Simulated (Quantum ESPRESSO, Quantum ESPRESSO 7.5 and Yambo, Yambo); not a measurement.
# A GW chain in Yambo: PbSe (Clausthalite)

Aim: the G0W0 gap of PbSe (Clausthalite) on PBE, step by step.

Method: PBE and many-body steps on it, plane waves, in Quantum ESPRESSO 7.5 and Yambo 5.3.0.

**1. The structure**

The structure is cubic, space group Fm-3m (No. 225). The conventional cell has a = 6.121 Å, b = 6.121 Å, c = 6.121 Å, α = 90.00°, β = 90.00°, γ = 90.00°. Nearest to Pb lie 6 Se at 3.06 Å. Se has 6 Pb at 3.06 Å nearest. Farther neighbours and most contacts between anions are not listed.

The cell and positions come from the Crystallography Open Database and are kept as given unless a step says otherwise. Spin-orbit coupling is left out unless a step names it.

**2. Ground state**

This step: Quantum ESPRESSO 7.5; DFT, PBE, plane waves, norm-conserving pseudopotentials.

The ground-state density comes first.

pw.in reads:

```
&control
  calculation = 'scf'
  prefix = 'x'
  outdir = 'o'
  pseudo_dir = 'pseudo'
/
&system
  ibrav = 0
  nat = 2
  ntyp = 2
  ecutwfc = 104.0
  nbnd = 28
  force_symmorphic = .true.
/
&electrons
  conv_thr = 1e-10
  electron_maxstep = 80
  mixing_beta = 0.5
/
ATOMIC_SPECIES
  Pb 207.2 Pb.upf
  Se 78.971 Se.upf
CELL_PARAMETERS angstrom
  -0.0000000000 3.0606500000 3.0606500000
  3.0606500000 -0.0000000000 3.0606500000
  3.0606500000 3.0606500000 -0.0000000000
ATOMIC_POSITIONS crystal
  Pb 0.0000000000 0.0000000000 0.0000000000
  Se 0.5000000000 0.5000000000 0.5000000000
K_POINTS automatic
  6 6 6 0 0 0
```

Run with:

```console
$ OMP_NUM_THREADS=1 mpirun -n 8 pw.x -nk 8 -in pw.in > pw.out
```

What it wrote:

```text
Program PWSCF v.7.5 starts

     This program is part of the open-source Quantum ESPRESSO suite
     for quantum simulation of materials; please cite
         "P. Giannozzi et al., J. Phys.:Condens. Matter 21 395502 (2009);
         "P. Giannozzi et al., J. Phys.:Condens. Matter 29 465901 (2017);
         "P. Giannozzi et al., J. Chem. Phys. 152 154105 (2020);
     in publications or presentations arising from this work. More details at
     Message from routine setup:
     using ibrav=0 with symmetry is DISCOURAGED, use correct ibrav instead

     G-vector sticks info

     bravais-lattice index     =            0
     lattice parameter (alat)  =       8.1795  a.u.
     unit-cell volume          =     386.9614 (a.u.)^3
     number of atoms/cell      =            2
     number of atomic types    =            2
     number of electrons       =        46.00
     number of Kohn-Sham states=           28
     kinetic-energy cutoff     =     104.0000  Ry
     charge density cutoff     =     416.0000  Ry
     scf convergence threshold =      1.0E-10
     mixing beta               =       0.5000
     number of iterations used =            8  plain     mixing
     Exchange-correlation= PBE
                           (   1   4   3   4   0   0   0)

     celldm(1)=   8.179515  celldm(2)=   0.000000  celldm(3)=   0.000000
     celldm(4)=   0.000000  celldm(5)=   0.000000  celldm(6)=   0.000000

     crystal axes: (cart. coord. in units of alat)
               a(1) = (  -0.000000   0.707107   0.707107 )
               a(2) = (   0.707107  -0.000000   0.707107 )
               a(3) = (   0.707107   0.707107  -0.000000 )

     reciprocal axes: (cart. coord. in units 2 pi/alat)
               b(1) = ( -0.707107  0.707107  0.707107 )
               b(2) = (  0.707107 -0.707107  0.707107 )
               b(3) = (  0.707107  0.707107 -0.707107 )
     Pseudo is Norm-conserving + core correction, Zval = 22.0
     Generated using ONCVPSP code by D. R. Hamann
     Using radial grid of 1692 points,  7 beta functions with:
     Pseudo is Norm-conserving + core correction, Zval = 24.0
     Generated using ONCVPSP code by D. R. Hamann
     Using radial grid of 1214 points,  6 beta functions with:
     Pb               22.00   207.20000     Pb( 1.00)
     Se               24.00    78.97100     Se( 1.00)

     48 Sym. Ops., with inversion, found

   Cartesian axes

     site n.     atom                  positions (alat units)
         1        Pb     tau(   1) = (   0.0000000   0.0000000   0.0000000  )
         2        Se     tau(   2) = (   0.7071068   0.7071068   0.7071068  )

     number of k points=    16
                       cart. coord. in units 2pi/alat
        k(    1) = (   0.0000000   0.0000000   0.0000000), wk =   0.0092593
        k(    2) = (   0.1178511   0.1178511  -0.1178511), wk =   0.0740741
        k(    3) = (   0.2357023   0.2357023  -0.2357023), wk =   0.0740741
        k(    4) = (  -0.3535534  -0.3535534   0.3535534), wk =   0.0370370
        k(    5) = (   0.2357023   0.0000000  -0.0000000), wk =   0.0555556
        k(    6) = (   0.3535534   0.1178511  -0.1178511), wk =   0.2222222
        k(    7) = (  -0.2357023  -0.4714045   0.4714045), wk =   0.2222222
        k(    8) = (  -0.1178511  -0.3535534   0.3535534), wk =   0.2222222
        k(    9) = (   0.0000000  -0.2357023   0.2357023), wk =   0.1111111
        k(   10) = (   0.4714045   0.0000000  -0.0000000), wk =   0.0555556
     [... 4 further rows ...]
        k(   15) = (  -0.1178511  -0.3535534   0.5892557), wk =   0.2222222
        k(   16) = (  -0.7071068   0.2357023   0.0000000), wk =   0.1111111

     Dense  grid:    55369 G-vectors     FFT dimensions: (  54,  54,  54)

     Initial potential from superposition of free atoms

     starting charge      45.9978, renormalised to      46.0000
     Starting wfcs are   26 randomized atomic wfcs +    2 random wfcs

     per-process dynamical memory:    41.1 Mb

     Self-consistent Calculation

     iteration #  1     ecut=   104.00 Ry     beta= 0.50

     Threshold (ethr) on eigenvalues was too large:
     Diagonalizing with lowered threshold

     total energy              =   -1096.16120318 Ry
     estimated scf accuracy    <       0.07404209 Ry

     iteration #  2     ecut=   104.00 Ry     beta= 0.50

     total energy              =   -1096.17971257 Ry
     estimated scf accuracy    <       0.00835447 Ry

     iteration #  3     ecut=   104.00 Ry     beta= 0.50

     total energy              =   -1096.18146418 Ry
     estimated scf accuracy    <       0.00068378 Ry

     iteration #  4     ecut=   104.00 Ry     beta= 0.50

     total energy              =   -1096.18153793 Ry
     estimated scf accuracy    <       0.00003379 Ry

     iteration #  5     ecut=   104.00 Ry     beta= 0.50

     total energy              =   -1096.18154007 Ry
     estimated scf accuracy    <       0.00002692 Ry

     iteration #  6     ecut=   104.00 Ry     beta= 0.50

     total energy              =   -1096.18154444 Ry
     estimated scf accuracy    <       0.00000009 Ry

     iteration #  7     ecut=   104.00 Ry     beta= 0.50

     total energy              =   -1096.18154449 Ry
     estimated scf accuracy    <       0.00000006 Ry

     iteration #  8     ecut=   104.00 Ry     beta= 0.50

     total energy              =   -1096.18154450 Ry
     estimated scf accuracy    <          2.0E-09 Ry

     iteration #  9     ecut=   104.00 Ry     beta= 0.50

     End of self-consistent calculation

          k = 0.0000 0.0000 0.0000 (  6879 PWs)   bands (ev):

  -196.7045-136.1827-136.1827-136.1827-128.8479 -70.5358 -70.5358 -70.5358
   -36.3532 -36.3532 -36.3513 -36.3513 -36.3513  -5.9442  -5.9442  -5.9442
    -5.9403  -5.9403  -2.6984   4.5885   9.0191   9.0191   9.0191  15.6108
    15.6108  15.6108  17.4276  17.4276

          k = 0.1179 0.1179-0.1179 (  6928 PWs)   bands (ev):

  -196.7045-136.1827-136.1827-136.1827-128.8479 -70.5359 -70.5358 -70.5358
   -36.3532 -36.3532 -36.3513 -36.3513 -36.3513  -5.9473  -5.9473  -5.9432
    -5.9352  -5.9352  -2.4916   3.9323   9.0918   9.0918   9.4696  14.0323
    14.5608  14.5608  17.2315  18.0070

          k = 0.2357 0.2357-0.2357 (  6952 PWs)   bands (ev):

  -196.7045-136.1827-136.1827-136.1827-128.8479 -70.5359 -70.5359 -70.5359
   -36.3532 -36.3532 -36.3513 -36.3512 -36.3512  -5.9594  -5.9594  -5.9418
    -5.9189  -5.9189  -1.9786   2.7264   9.2882   9.2882  10.2250  12.2436
    13.1815  13.1815  17.9992  19.4646

          k =-0.3536-0.3536 0.3536 (  6934 PWs)   bands (ev):

     [... further k-points ...]

     highest occupied, lowest unoccupied level (ev):    10.8961   11.1937

!    total energy              =   -1096.18154450 Ry
     estimated scf accuracy    <          7.2E-11 Ry

     The total energy is the sum of the following terms:
     one-electron contribution =    -849.94194554 Ry
     hartree contribution      =     399.07013834 Ry
     xc contribution           =    -125.69271704 Ry
     ewald contribution        =    -519.61702027 Ry

     convergence has been achieved in   9 iterations

     XML data file, charge density, pseudopotentials, collected wavefunctions

=------------------------------------------------------------------------------=
   JOB DONE.
=------------------------------------------------------------------------------=
```

Run time: 10 s. Hardware: 8 MPI ranks of Arm Neoverse V1, shared host; peak memory 0.72 GiB; 79 s of CPU time.

This step gave:

```
total energy               : -14914.3097 eV
gap                        : 0.2975 eV
k of the valence top       : 0, 0, -0.5
k of the conduction bottom : 0, 0, -0.5
least direct gap           : 0.2975 eV
```

The gap is direct, at (0.000, 0.000, -0.500).

**3. Bands along the symmetry lines**

The cheap functional maps the bands first; the places of the edges decide which points the dearer methods must see.

pw.in reads:

```
&control
  calculation = 'bands'
  prefix = 'x'
  outdir = 'o'
  pseudo_dir = 'pseudo'
/
&system
  ibrav = 0
  nat = 2
  ntyp = 2
  ecutwfc = 104.0
  nbnd = 29
  force_symmorphic = .true.
/
&electrons
  conv_thr = 1e-9
  electron_maxstep = 80
  diago_full_acc = .true.
  diago_thr_init = 5e-6
/
ATOMIC_SPECIES
  Pb 207.2 Pb.upf
  Se 78.971 Se.upf
CELL_PARAMETERS angstrom
  -0.0000000000 3.0606500000 3.0606500000
  3.0606500000 -0.0000000000 3.0606500000
  3.0606500000 3.0606500000 -0.0000000000
ATOMIC_POSITIONS crystal
  Pb 0.0000000000 0.0000000000 0.0000000000
  Se 0.5000000000 0.5000000000 0.5000000000
K_POINTS crystal
  50
  0.00000000 0.00000000 0.00000000 1
  0.06250000 0.00000000 0.06250000 1
  0.12500000 0.00000000 0.12500000 1
  0.18750000 0.00000000 0.18750000 1
  0.25000000 0.00000000 0.25000000 1
  0.31250000 0.00000000 0.31250000 1
  0.37500000 0.00000000 0.37500000 1
  0.43750000 0.00000000 0.43750000 1
  0.50000000 0.00000000 0.50000000 1
  0.51562500 0.03125000 0.51562500 1
  0.53125000 0.06250000 0.53125000 1
  0.54687500 0.09375000 0.54687500 1
  0.56250000 0.12500000 0.56250000 1
  0.57812500 0.15625000 0.57812500 1
  0.59375000 0.18750000 0.59375000 1
  0.60937500 0.21875000 0.60937500 1
  0.62500000 0.25000000 0.62500000 1
  0.37500000 0.37500000 0.75000000 1
  0.32812500 0.32812500 0.65625000 1
  0.28125000 0.28125000 0.56250000 1
  0.23437500 0.23437500 0.46875000 1
  0.18750000 0.18750000 0.37500000 1
  0.14062500 0.14062500 0.28125000 1
  0.09375000 0.09375000 0.18750000 1
  0.04687500 0.04687500 0.09375000 1
  0.00000000 0.00000000 0.00000000 1
  0.06250000 0.06250000 0.06250000 1
  0.12500000 0.12500000 0.12500000 1
  0.18750000 0.18750000 0.18750000 1
  0.25000000 0.25000000 0.25000000 1
  0.31250000 0.31250000 0.31250000 1
  0.37500000 0.37500000 0.37500000 1
  0.43750000 0.43750000 0.43750000 1
  0.50000000 0.50000000 0.50000000 1
  0.50000000 0.46875000 0.53125000 1
  0.50000000 0.43750000 0.56250000 1
  0.50000000 0.40625000 0.59375000 1
  0.50000000 0.37500000 0.62500000 1
  0.50000000 0.34375000 0.65625000 1
  0.50000000 0.31250000 0.68750000 1
  0.50000000 0.28125000 0.71875000 1
  0.50000000 0.25000000 0.75000000 1
  0.50000000 0.21875000 0.71875000 1
  0.50000000 0.18750000 0.68750000 1
  0.50000000 0.15625000 0.65625000 1
  0.50000000 0.12500000 0.62500000 1
  0.50000000 0.09375000 0.59375000 1
  0.50000000 0.06250000 0.56250000 1
  0.50000000 0.03125000 0.53125000 1
  0.50000000 0.00000000 0.50000000 1
```

What it wrote:

```text
[banner, memory and clock lines left out]
Program PWSCF v.7.5 starts

     Atomic positions and unit cell read from directory:
     o/x.save/

     Message from routine setup:
     using ibrav=0 with symmetry is DISCOURAGED, use correct ibrav instead

     G-vector sticks info

     bravais-lattice index     =            0
     lattice parameter (alat)  =       8.1795  a.u.
     unit-cell volume          =     386.9614 (a.u.)^3
     number of atoms/cell      =            2
     number of atomic types    =            2
     number of electrons       =        46.00
     number of Kohn-Sham states=           29
     kinetic-energy cutoff     =     104.0000  Ry
     charge density cutoff     =     416.0000  Ry
     Exchange-correlation= PBE
                           (   1   4   3   4   0   0   0)

     celldm(1)=   8.179515  celldm(2)=   0.000000  celldm(3)=   0.000000
     celldm(4)=   0.000000  celldm(5)=   0.000000  celldm(6)=   0.000000

     crystal axes: (cart. coord. in units of alat)
               a(1) = (  -0.000000   0.707107   0.707107 )
               a(2) = (   0.707107  -0.000000   0.707107 )
               a(3) = (   0.707107   0.707107  -0.000000 )

     reciprocal axes: (cart. coord. in units 2 pi/alat)
               b(1) = ( -0.707107  0.707107  0.707107 )
               b(2) = (  0.707107 -0.707107  0.707107 )
               b(3) = (  0.707107  0.707107 -0.707107 )
     Pseudo is Norm-conserving + core correction, Zval = 22.0
     Generated using ONCVPSP code by D. R. Hamann
     Using radial grid of 1692 points,  7 beta functions with:
     Pseudo is Norm-conserving + core correction, Zval = 24.0
     Generated using ONCVPSP code by D. R. Hamann
     Using radial grid of 1214 points,  6 beta functions with:
     Pb               22.00   207.20000     Pb( 1.00)
     Se               24.00    78.97100     Se( 1.00)

     48 Sym. Ops., with inversion, found

   Cartesian axes

     site n.     atom                  positions (alat units)
         1        Pb     tau(   1) = (   0.0000000   0.0000000   0.0000000  )
         2        Se     tau(   2) = (   0.7071068   0.7071068   0.7071068  )

     number of k points=    50
                       cart. coord. in units 2pi/alat
        k(    1) = (   0.0000000   0.0000000   0.0000000), wk =   0.0400000
        k(    2) = (   0.0000000   0.0883883   0.0000000), wk =   0.0400000
        k(    3) = (   0.0000000   0.1767767   0.0000000), wk =   0.0400000
[...]
[... 38 further rows ...]
        k(   49) = (   0.0441942   0.7071068   0.0000000), wk =   0.0400000
        k(   50) = (   0.0000000   0.7071068   0.0000000), wk =   0.0400000

     Dense  grid:    55369 G-vectors     FFT dimensions: (  54,  54,  54)

     The potential is recalculated from file :
     o/x.save/charge-density

     Starting wfcs are   26 randomized atomic wfcs +    3 random wfcs

     Band Structure Calculation

     End of band structure calculation

          k = 0.0000 0.0000 0.0000 (  6879 PWs)   bands (ev):

  -196.7043-136.1826-136.1826-136.1826-128.8480 -70.5359 -70.5359 -70.5359
   -36.3531 -36.3531 -36.3512 -36.3512 -36.3512  -5.9442  -5.9442  -5.9442
    -5.9403  -5.9403  -2.6984   4.5885   9.0191   9.0191   9.0191  15.6108
    15.6108  15.6108  17.4276  17.4276  17.4276

          k = 0.0000 0.0884 0.0000 (  6907 PWs)   bands (ev):

  -196.7043-136.1826-136.1826-136.1826-128.8480 -70.5359 -70.5359 -70.5359
   -36.3531 -36.3531 -36.3512 -36.3512 -36.3512  -5.9449  -5.9427  -5.9426
[...]
15.5429  15.5429  17.0840  17.7122  17.7122

          k = 0.0000 0.1768 0.0000 (  6923 PWs)   bands (ev):

  -196.7043-136.1826-136.1826-136.1826-128.8480 -70.5359 -70.5359 -70.5359
[...]
15.4629  15.4629  16.4907  18.4244  18.4244

          k =-0.0000 0.2652 0.0000 (  6935 PWs)   bands (ev):

[...]
k = 0.0000 0.4419-0.0000 (  6947 PWs)   bands (ev):

[...]
k =-0.0000 0.5303 0.0000 (  6955 PWs)   bands (ev):

[...]
k = 0.0000 0.6187-0.0000 (  6946 PWs)   bands (ev):

[...]
k = 0.4640 0.4640-0.0000 (  6901 PWs)   bands (ev):

[...]
k = 0.3315 0.3315-0.0000 (  6927 PWs)   bands (ev):

[...]
k = 0.3094 0.7071-0.0000 (  6898 PWs)   bands (ev):

[...]
k = 0.2210 0.7071-0.0000 (  6924 PWs)   bands (ev):

[...]
k = 0.1768 0.7071-0.0000 (  6928 PWs)   bands (ev):

[...]
k = 0.0442 0.7071 0.0000 (  6956 PWs)   bands (ev):

  -196.7043-136.1826-136.1826-136.1826-128.8480 -70.5360 -70.5359 -70.5359
[...]
16.3552  16.5403  16.9219  22.3059  22.6609

          k = 0.0000 0.7071 0.0000 (  6918 PWs)   bands (ev):

  -196.7043-136.1826-136.1826-136.1826-128.8480 -70.5360 -70.5359 -70.5359
   -36.3532 -36.3531 -36.3512 -36.3511 -36.3511  -6.0679  -5.9622  -5.9213
    -5.8997  -5.8997  -1.2656   3.5125   5.9176   7.6646   7.6646  14.6027
    16.5079  16.5079  16.9439  22.2420  22.5506

     XML data file, pseudopotentials, collected wavefunctions
```

The job ended after 6.9 s (8 MPI ranks; peak memory 0.61 GiB).

Numbers from this step:

- gap: 0.2975 eV
- k of the valence top: 0.5, 0.5, 0.5
- k of the conduction bottom: 0.5, 0.5, 0.5
- least direct gap: 0.2975 eV

The gap is 0.298 eV, as in the run before at this level.

Electronic bands along the path, in eV, zero at the top of the highest filled band:

```
    point  band 20  band 21  band 22  band 23  band 24  band 25  band 26  band 27
        Γ    -6.31    -1.88    -1.88    -1.88     4.71     4.71     4.71     6.53
  halfway    -7.38    -2.60    -2.60    -1.63     2.40     4.56     4.76     4.76
        X    -7.38    -4.98    -3.23    -3.23     3.71     5.61     5.61     6.05
  halfway    -7.60    -4.87    -3.10    -2.99     3.86     5.10     5.33     5.88
        U    -8.04    -4.57    -2.72    -2.39     3.40     4.02     5.44     5.84
jump to K    -8.04    -4.57    -2.72    -2.39     3.40     4.02     5.44     5.84
  halfway    -7.80    -2.89    -1.38    -0.43     1.26     2.18     4.21     7.17
        Γ    -6.31    -1.88    -1.88    -1.88     4.71     4.71     4.71     6.53
  halfway    -7.57    -1.72    -1.72    -1.05     2.17     2.92     2.92     6.54
        L    -8.80    -1.47    -1.47     0.00     0.30     1.70     1.70     8.56
  halfway    -8.47    -3.25    -2.87    -0.82     1.40     3.43     4.11     7.63
        W    -8.02    -4.23    -4.23    -0.79     1.89     4.95     4.96     7.74
  halfway    -7.73    -4.77    -3.56    -2.24     3.83     4.12     5.72     6.14
        X    -7.38    -4.98    -3.23    -3.23     3.71     5.61     5.61     6.05
```

The electronic bands as a text plot (rows in eV, shown from -8.0 to 6.3 only):

```
    6.0 | +          ++++ +                                  ++++
    5.4 |  ++     +++++++++                                ++   +
    4.8 |++++++++++    ++  +++       ++++              ++++++  +
    4.2 | +     +++      ++   ++++++++  +++           ++     ++
    3.6 |       ++ ++++++++        ++    +++         ++      + ++
    3.0 |                  +       ++      ++       ++
    2.4 |  ++ ++           +++  +++         +++     +       +
    1.8 |    +              ++++ ++          +++++++   +++++
    1.2 |                     +++              +     ++
    0.6 |                                       + +++
    0.0 |                                       *+**
   -0.6 |                     *****          ***    *******
   -1.1 |  ***              **  *  **      **              **
   -1.7 |**   **           ***** ********************
   -2.3 |  *****         ***     ****               **       **
   -2.9 |       ***********     *                    **        **
   -3.5 |                   ****                      **     ****
   -4.1 |         *        *                            *****
   -4.7 |          ********                                 *****
   -5.3 |
   -5.9 |
   -6.5 |****                        ******
   -7.1 |    ***     *           ****      *
   -7.7 |       ***** ****      *           *              ******
         Γ           X  U|K            Γ         L        W     X
```

(Continued in part 2 of 3.)

[Paths, hosts, dates, memory and timing lines, banners, echoed tables and standing remarks are left out of the program output.]

[Logs are printed without paths, hosts, clocks, repeated set-up lines and the standing remarks that a program may print on its own settings, such as how far it seeks lower states.]

[Runs of the session that timed out or met a known fault of the program may be left out.]

[Hosts, paths, dates, database ids (printed as entryN), source tags and the programs' standing remarks are cut or masked in the printed files.]
